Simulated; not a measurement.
Records of electronic-structure calculations. Some values are withheld and marked by numbers in brackets.

## Which settings matter for the resistivity of TePt (R-3m)

It takes space group R-3m (No. 166, trigonal). The conventional cell has a = 3.961 Å, b = 3.961 Å, c = 19.883 Å, α = 90.00°, β = 90.00°, γ = 120.00°. Te has 3 Pt at 2.60 Å nearest. Nearest to Pt lie 3 Te at 2.60 Å and 3 Pt at 2.71 Å. Farther neighbours and most contacts between anions are not listed.

```yaml
method: DFT PBEsol, scalar-relativistic, plane waves, PAW
program: unnamed code
settings_of_one_run: cutoff 420 eV, 8×8×8 k-mesh, Methfessel-Paxton occupations, smearing width 0.2 eV, 8×8×8 scattering mesh, electron occupations off, 2×2×2 q-mesh
cost: 17 runs, 1.6 h in all on 4 threads of Arm Neoverse V1, shared host (the runs of this entry)
notes: The program’s warnings: phonon interpolation lacks quadrupole term. The resistivity is not converged: the component that moves most changes by 28 % between the two finest meshes at 300 K. No spin–orbit coupling, which matters for Pt. The Sommerfeld coefficient follows from γ = (π²/3) k_B² N(E_F)(1 + λ) with both spins counted, 3.04 with the factor and 2.20 without (mJ/(mol K²), run with k mesh 8×8×8). In the run quoted no mode is imaginary at the wavevectors of the 2×2×2 mesh; another run of the session found or stopped at an imaginary mode. Only scattering by harmonic phonons counts; impurities, grain boundaries and thermal expansion are left out.
run: PBEsol, q 2×2×2, k 8×8×8, scattering 8×8×8 (k mesh 8×8×8)
coupling_constant_lambda: 0.384
log_mean_phonon_energy_omega_log: 10.7 meV
states_at_the_fermi_level: 0.933 states/eV/spin/cell
resistivity_at_300_k: [1]
drude_plasma_energy: 6.60, 6.60, 5.25 eV (xx, yy, zz)
resistivity_times_mean_free_path: 10.1, 10.1, 14.5 × 10⁻¹⁶ Ω m² (xx, yy, zz)
hall_coefficient_at_300_k: 13, 13, 17 (field along x, y, z) × 10⁻¹¹ m³/C
change_between_its_two_finest_scattering_meshes: λ 5 %, resistivity at 300 K 28 %
time_of_that_run: 12 min
```

Fill in the bracketed values.

[1] resistivity at 300 K (TePt (R-3m)): 9.57, 9.57, 17.1 μΩ cm (xx, yy, zz). The high-temperature form ρ = 2π k_B T λ_tr/(ħ ε₀ ω_p²) gives 9.90 μΩ cm along x at 300 K, against 9.57 from the Boltzmann equation.

[Logs are printed without paths, hosts, clocks, repeated set-up lines and the standing remarks that a program may print on its own settings, such as how far it seeks lower states.]

[Hosts, paths, dates, database ids (printed as entryN), source tags and the programs' standing remarks are cut or masked in the printed files.]
